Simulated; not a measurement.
# Tc of Yb (Fm-3m) from its phonons

What Tc do the phonons of Yb (Fm-3m) give, and how does it depend on μ*? The cell shown first is a relaxed one, from steps not shown here.

Calculated with an electronic-structure code; DFT LDA, scalar-relativistic, plane waves, PAW, in the first sound run; inputs show where later runs differ.

### 1. The cell after earlier relaxation steps

The structure is cubic, space group Fm-3m (No. 225). The conventional cell has a = 4.883 Å, b = 4.883 Å, c = 4.883 Å, α = 90.00°, β = 90.00°, γ = 90.00°. Yb has 12 Yb at 3.45 Å nearest.

### 2. Resistivity: LDA at its own relaxed cell

The run that gives the couplings also evaluates McMillan's and Allen and Dynes's formulas and, where asked, the Eliashberg equations, over a range of μ*.

input.yaml

```yaml
crystal:
  lattice:
    - [0.0, 2.4413639636, 2.4413639636]
    - [2.4413639636, 0.0, 2.4413639636]
    - [2.4413639636, 2.4413639636, 0.0]
  atoms:
    - { symbol: Yb, position: [0.0, 0.0, 0.0] }
kpoints:
  mp_grid: { grid: [12, 12, 12] }
hamiltonian:
  xc: lda
scf:
  occupations: { method: methfessel_paxton, width: 0.2 }
output:
  eigenvalues: true
phonons:
  method: dfpt
  qmesh: [4, 4, 4]
  temperatures: { t_max: 1000, t_step: 50 }
  qpath:
    path:
      - [[0.0, 0.0, 0.0], [0.5, 0.0, 0.5], [0.625, 0.25, 0.625]]
      - [[0.375, 0.375, 0.75], [0.0, 0.0, 0.0], [0.5, 0.5, 0.5], [0.5, 0.25, 0.75], [0.5, 0.0, 0.5]]
    npoints: 6
  electrical_resistivity:
    mesh: [20, 20, 20]
    temperatures: [20.0, 50.0, 80.0, 100.0, 150.0, 200.0, 273.0, 300.0, 400.0, 500.0, 600.0, 800.0]
  superconductivity: { mesh: [20, 20, 20] }
```

Started as:

```console
$ dft run input.yaml --threads 16 --pin off --max-ram 122880MiB --backend cuda --events-out ev --progress --plain --runs-dir out
```

Numbers of over 12 decimals in the logs are rounded to 6 here.

Log:

```text
Engine: dft, aarch64-unknown-linux-gnu
Pseudopotentials: kind: paw
Pseudopotential: Yb, paw, valence charge 24, recommended cutoff 420 eV (normal), Yb.paw
Functional definition: SPW92
  exchange = slater_x
  correlation = pw_c
[...]
Crystal: 1 atoms, lattice volume = 29.102 Å³
Basis set: ecut = 420 eV, 537 PW (Γ), exchange–correlation on 48×48×48 points (8 copies of the dense FFT grid, shifted against one another)
Bands: 16, of which v1, the nominal top of the filled ones, is band 12 counted from 1 (11 counted from 0)
Symmetry: 48 space group operations
k-points: 72 of 1728
Non-local potential: Yb, projectors of the file, l = 0: 3, l = 1: 2, l = 2: 2, l = 3: 3
PAW form: soft (Blöchl's): semilocal exchange-correlation on the pseudo side does not see the compensation charge
PAW frozen core: Yb, regenerated for the run's functional, and the local potential with it (the file was generated under x = pbe(κ = 0.804, μ = 0.219515), c = pbe(β = 0.066725))
PAW one-centre angular grid: Yb, 590 points (default); XC on 64 Gauss nodes
Initial density: superposition of atomic densities (chi_scale 0.1, normalization cell)
Initial wavefunctions: pseudopotential atomic-orbital guess
[...]
Functional: x = slater, c = lda
iter 1 solved again at ethr=2.92e-5 eV; its pass at ethr=3.10e-3 eV (dr2=7.00e-3 eV) is discarded
SCF iter   1: F=—  HF=-13560.646949 eV  |F-HF|=—  |Δ(HF+E_count)|=         —  Δρ=5.26e-3  dr2=6.86e-3  ethr=2.92e-5  ⟨swp⟩=2.1  Hψ=7995  notcnv=0
preconditioner: auto → Kerker (q_TF=auto, 2.642 Å⁻¹)  [metal: Δε(μ)=0.011 eV  Ē_g=10.151 eV  σ=0.200 eV  W_gap=0.05  n_scr=14 (ndim 8)  ℏωp=32.3 eV  f_vac=0.000  D(μ)=6.83/eV (n_scr^D=136)]
SCF iter   2: F=—  HF=-13560.647790 eV  |F-HF|=—  |Δ(HF+E_count)|=   8.40e-4  S|Δr|=    0.00e0  Δρ=3.22e-3  dr2=3.33e-3  ethr=2.86e-5  ⟨swp⟩=2.0  Hψ=1664  notcnv=0
[...]
SCF iter  11: F=-13560.650583 eV  HF=-13560.650583 eV  |F-HF|=3.64e-12  |Δ(HF+E_count)|=  1.09e-11  S|Δr|=    0.00e0  Δρ=9.31e-8  dr2=1.93e-12  ethr=1.00e-12  ⟨swp⟩=5.9  Hψ=7225  notcnv=0
SCF 1 converged in 11 iterations: F = -13560.650583 eV  dr2 = 1.93e-12
  greatest PAW one-centre occupation: 0.997 electrons in one spin orbital (limit 2), on the Yb atom at site 0 (counted from 0), in its partial waves of l = 0
[...]
NSCF: frozen V_eff on 72 k-points, pencils in batches of 32, up to order 64
[...]
NSCF: frozen V_eff on 72 k-points
[...]
DFPT response loops at q = (0, 0, 0) (fractional): preconditioner auto → Kerker (q_TF=auto, 2.642 Å⁻¹) (partly filled bands, converged f_vac=0.000); β = 1.00, the filter's whole step (`scf.mixing.beta` (0.50) is not read by the response loops under this deck's `scf.mixing.preconditioner`; to damp them name `kerker` or `kerker_dos`, under which they read `scf.mixing.beta`, and type it under 1.00, their step now; both keys bind the ground state too); Anderson in place of MSR1; while a model of the screening serves, it and β = 1 on shorter waves in the place of filter and β
[...]
NSCF: frozen V_eff on 72 k-points
[...]
DFPT response loops at q = (0, 0, 0.25) (fractional): mixed as the last ones told, above
[...]
DFPT response loops at q = (0, 0, -0.5) (fractional): mixed as the last ones told, above
[...]
DFPT response loops at q = (0, 0.25, 0.25) (fractional): mixed as the last ones told, above
[...]
DFPT response loops at q = (0, 0.25, -0.5) (fractional): mixed as the last ones told, above
[...]
DFPT response loops at q = (0, 0.25, -0.25) (fractional): mixed as the last ones told, above
[...]
DFPT response loops at q = (0, -0.5, -0.5) (fractional): mixed as the last ones told, above
[...]
DFPT response loops at q = (0.25, -0.5, -0.25) (fractional): mixed as the last ones told, above
[...]
iter 1 solved again at ethr=2.92e-5 eV; its pass at ethr=3.10e-3 eV (dr2=7.00e-3 eV) is discarded
SCF iter   1: F=—  HF=-13560.646949 eV  |F-HF|=—  |Δ(HF+E_count)|=         —  Δρ=5.26e-3  dr2=6.86e-3  ethr=2.92e-5  ⟨swp⟩=2.1  Hψ=7995  notcnv=0
SCF iter   2: F=—  HF=-13560.647790 eV  |F-HF|=—  |Δ(HF+E_count)|=   8.40e-4  S|Δr|=    0.00e0  Δρ=3.22e-3  dr2=3.33e-3  ethr=2.86e-5  ⟨swp⟩=2.0  Hψ=1664  notcnv=0
SCF iter   3: F=—  HF=-13560.650766 eV  |F-HF|=—  |Δ(HF+E_count)|=   2.98e-3  S|Δr|=    0.00e0  Δρ=1.64e-3  dr2=9.11e-4  ethr=1.39e-5  ⟨swp⟩=2.0  Hψ=2016  notcnv=0
[...]
SCF 2 converged in 11 iterations: F = -13560.650583 eV  dr2 = 1.98e-12
[...]
SCF converged after 11 iterations
[...]
mean free path at 50 K (of a tensor a third of its trace): 35.2 nm by what each carries, 29.8 by the Fermi surface alone
  Hall coefficient in a weak field at 50 K (a third of the trace): 1.617e-9 m³/C (as a tensor it moves by 6.3 % between the two finest meshes); by each state's relaxation time: 1.592e-9 m³/C; by a constant relaxation time: 1.049e-9 m³/C
  mean free path at 80 K (of a tensor a third of its trace): 19.0 nm by what each carries, 16.4 by the Fermi surface alone
  Hall coefficient in a weak field at 80 K (a third of the trace): 1.463e-9 m³/C (as a tensor it moves by 5.6 % between the two finest meshes); by each state's relaxation time: 1.450e-9 m³/C; by a constant relaxation time: 1.028e-9 m³/C
  mean free path at 100 K (of a tensor a third of its trace): 14.9 nm by what each carries, 12.8 by the Fermi surface alone
  Hall coefficient in a weak field at 100 K (a third of the trace): 1.411e-9 m³/C (as a tensor it moves by 5.4 % between the two finest meshes); by each state's relaxation time: 1.401e-9 m³/C; by a constant relaxation time: 1.012e-9 m³/C
  mean free path at 150 K (of a tensor a third of its trace): 10.0 nm by what each carries, 8.57 by the Fermi surface alone
  Hall coefficient in a weak field at 150 K (a third of the trace): 1.315e-9 m³/C (as a tensor it moves by 5.4 % between the two finest meshes); by each state's relaxation time: 1.311e-9 m³/C; by a constant relaxation time: 9.685e-10 m³/C
  mean free path at 200 K (of a tensor a third of its trace): 7.79 nm by what each carries, 6.57 by the Fermi surface alone
  Hall coefficient in a weak field at 200 K (a third of the trace): 1.232e-9 m³/C (as a tensor it moves by 5.6 % between the two finest meshes); by each state's relaxation time: 1.232e-9 m³/C; by a constant relaxation time: 9.196e-10 m³/C
  mean free path at 273 K (of a tensor a third of its trace): 6.03 nm by what each carries, 5.00 by the Fermi surface alone
  Hall coefficient in a weak field at 273 K (a third of the trace): 1.114e-9 m³/C (as a tensor it moves by 5.7 % between the two finest meshes); by each state's relaxation time: 1.118e-9 m³/C; by a constant relaxation time: 8.356e-10 m³/C
  mean free path at 300 K (of a tensor a third of its trace): 5.59 nm by what each carries, 4.62 by the Fermi surface alone
  Hall coefficient in a weak field at 300 K (a third of the trace): 1.071e-9 m³/C (as a tensor it moves by 5.7 % between the two finest meshes); by each state's relaxation time: 1.076e-9 m³/C; by a constant relaxation time: 8.004e-10 m³/C
  mean free path at 400 K (of a tensor a third of its trace): 4.43 nm by what each carries, 3.63 by the Fermi surface alone
  Hall coefficient in a weak field at 400 K (a third of the trace): 9.287e-10 m³/C (as a tensor it moves by 5.7 % between the two finest meshes); by each state's relaxation time: 9.358e-10 m³/C; by a constant relaxation time: 6.531e-10 m³/C
  mean free path at 500 K (of a tensor a third of its trace): 3.63 nm by what each carries, 2.98 by the Fermi surface alone
  Hall coefficient in a weak field at 500 K (a third of the trace): 8.055e-10 m³/C (as a tensor it moves by 6.3 % between the two finest meshes); by each state's relaxation time: 8.140e-10 m³/C; by a constant relaxation time: 4.773e-10 m³/C
  mean free path at 600 K (of a tensor a third of its trace): 3.03 nm by what each carries, 2.49 by the Fermi surface alone
  Hall coefficient in a weak field at 600 K (a third of the trace): 6.898e-10 m³/C (as a tensor it moves by 7.3 % between the two finest meshes); by each state's relaxation time: 6.989e-10 m³/C; by a constant relaxation time: 2.731e-10 m³/C
  mean free path at 800 K (of a tensor a third of its trace): 2.18 nm by what each carries, 1.84 by the Fermi surface alone
  Hall coefficient in a weak field at 800 K (a third of the trace): 4.614e-10 m³/C (as a tensor it moves by 10.4 % between the two finest meshes); by each state's relaxation time: 4.675e-10 m³/C; by a constant relaxation time: -1.073e-10 m³/C
  the resistivity times a path that all electrons share, by the Fermi surface of the deck's mesh alone (a third of the trace): 1.690e-15 Ω·m²
  not converged in the mesh (λ_tr; the resistivity at 20 K by 28.47 %; the resistivity at 50 K by 28.11 %; the resistivity at 80 K by 28.83 %; the resistivity at 100 K by 29.38 %; the resistivity at 150 K by 30.43 %; the resistivity at 200 K by 30.82 %; the resistivity at 273 K by 30.42 %; the resistivity at 300 K by 30.07 %; the resistivity at 400 K by 28.09 %; the resistivity at 500 K by 25.55 %; the resistivity at [...]
  vibrations of 64 cells: unjudged by the run; compare a larger repeat
  the changes of the potential over all sites missed a rigid shift's by 0.00 % (the site terms' by 0.00 %)
--- Superconductivity: potentials and phonons of a 4×4×4 supercell ---
           mesh         λ    ħω_log (meV)  μ* declared at (meV)
       20×20×20    0.2369           5.305                6.910
       10×10×10    0.2350           5.663                7.022
          5×5×5    0.1435           6.000                6.919
  λ by the species' shares of the modes' patterns: Yb 0.2369
  with the Fermi level up to 13.0 meV (the hardest mode) off, states and modes as they are: density of states 0.7980 to 0.8524 /eV of one spin and cell, λ 0.2227 to 0.2423
  transition temperature on the deck's mesh (K), isotropic and anisotropic, restricted to the Fermi surface (FSR) and over the full bandwidth (FBW), and the last with the density of states resolved in a narrower window:
        μ*   McMillan   Allen–Dynes      iso. FSR      iso. FBW    aniso. FSR    aniso. FBW  narrow window
      0.08      0.007         0.007    none_found    none_found    none_found    none_found     none_found
      0.10      0.001         0.001    none_found    none_found    none_found    none_found     none_found
      0.12      0.000         0.000    none_found    none_found    none_found    none_found     none_found
      0.13      0.000         0.000    none_found    none_found    none_found    none_found     none_found
      0.14      0.000         0.000    none_found    none_found    none_found    none_found     none_found
      0.16      0.000         0.000    none_found    none_found    none_found    none_found     none_found
      0.20      0.000         0.000    none_found    none_found    none_found    none_found     none_found
  none_found: no transition down to 0.1 K
  isotope coefficients −∂ln Tc/∂ln M under μ* = 0.13, the force constants as they are, of the isotropic transitions restricted to the Fermi surface and over the full bandwidth: Yb - and -
  converged in the mesh: between neighbouring meshes, the two finest first, λ moves by 0.81 % and 38.92 % and the anisotropic transition temperature over the full bandwidth at μ* = 0.13 by nothing (neither mesh has one) and nothing (neither mesh has one); converged means that the two finest part by at most 2.00 % and 5.00 %
  vibrations of 64 cells: unjudged by the run; compare a larger repeat
  the changes of the potential over all sites missed a rigid shift's by 0.00 % (the site terms' by 0.00 %)
```

Elapsed: 90 s, on 1 × NVIDIA GB200 with 16 threads of Arm Neoverse V2, shared host; peak memory 18 GiB.

Reading the cycles: dr2 is the Hartree energy of the density residual (eV), the measure of convergence; HF is the Harris–Foulkes estimate of the energy, which meets the free energy F at convergence.

Numbers from this step:

| Property | Result |
| --- | --- |
| volume per atom | 29.10 Å³/atom |
| metallic on mesh | yes |
| gap on the k-mesh | 0 eV |
| zero-point energy | 0.01249 eV/cell |
| share of imaginary modes in the plain interpolation between solved wavevectors | 0 |
| highest frequency, solved or plainly interpolated | 104.7 cm⁻¹ |
| Debye temperature (second moment) | 130 K |
| resistivity at 300 K | 36.57 μΩ cm |
| coupling constant λ | 0.2369 |
| density of states at the Fermi level | 0.8402 states/eV a spin and cell |
| log mean phonon energy ħω_log | 5.305 meV |
| transport coupling constant λ_tr | 0.2569, 0.2569, 0.2569 (xx, yy, zz) |
| Drude plasma energy | 2.608, 2.608, 2.608 eV (xx, yy, zz) |
| resistivity times mean free path | 16.9, 16.9, 16.9 × 10⁻¹⁶ Ω m² (xx, yy, zz) |
| second-moment phonon energy ħω₂ | 6.91 meV |
| coupling λ by branch | 0.117, 0.0817, 0.0383 (branches by rank of frequency) |

An empty cell: under 1 mK by a formula, or no transition down to the floor of the Eliashberg search. Transition temperatures:

```csv
μ*,McMillan Tc (K),Allen–Dynes Tc (K)
0.08,0.00726,0.00732
0.1,0.00138,0.00139
0.12,-,-
0.13,-,-
0.14,-,-
0.16,-,-
0.2,-,-
```

[end of part 1 of 2]

[Logs are printed without paths, hosts, clocks, repeated set-up lines and the standing remarks that a program may print on its own settings, such as how far it seeks lower states.]

[Hosts, paths, dates, database ids (printed as entryN), source tags and the programs' standing remarks are cut or masked in the printed files.]
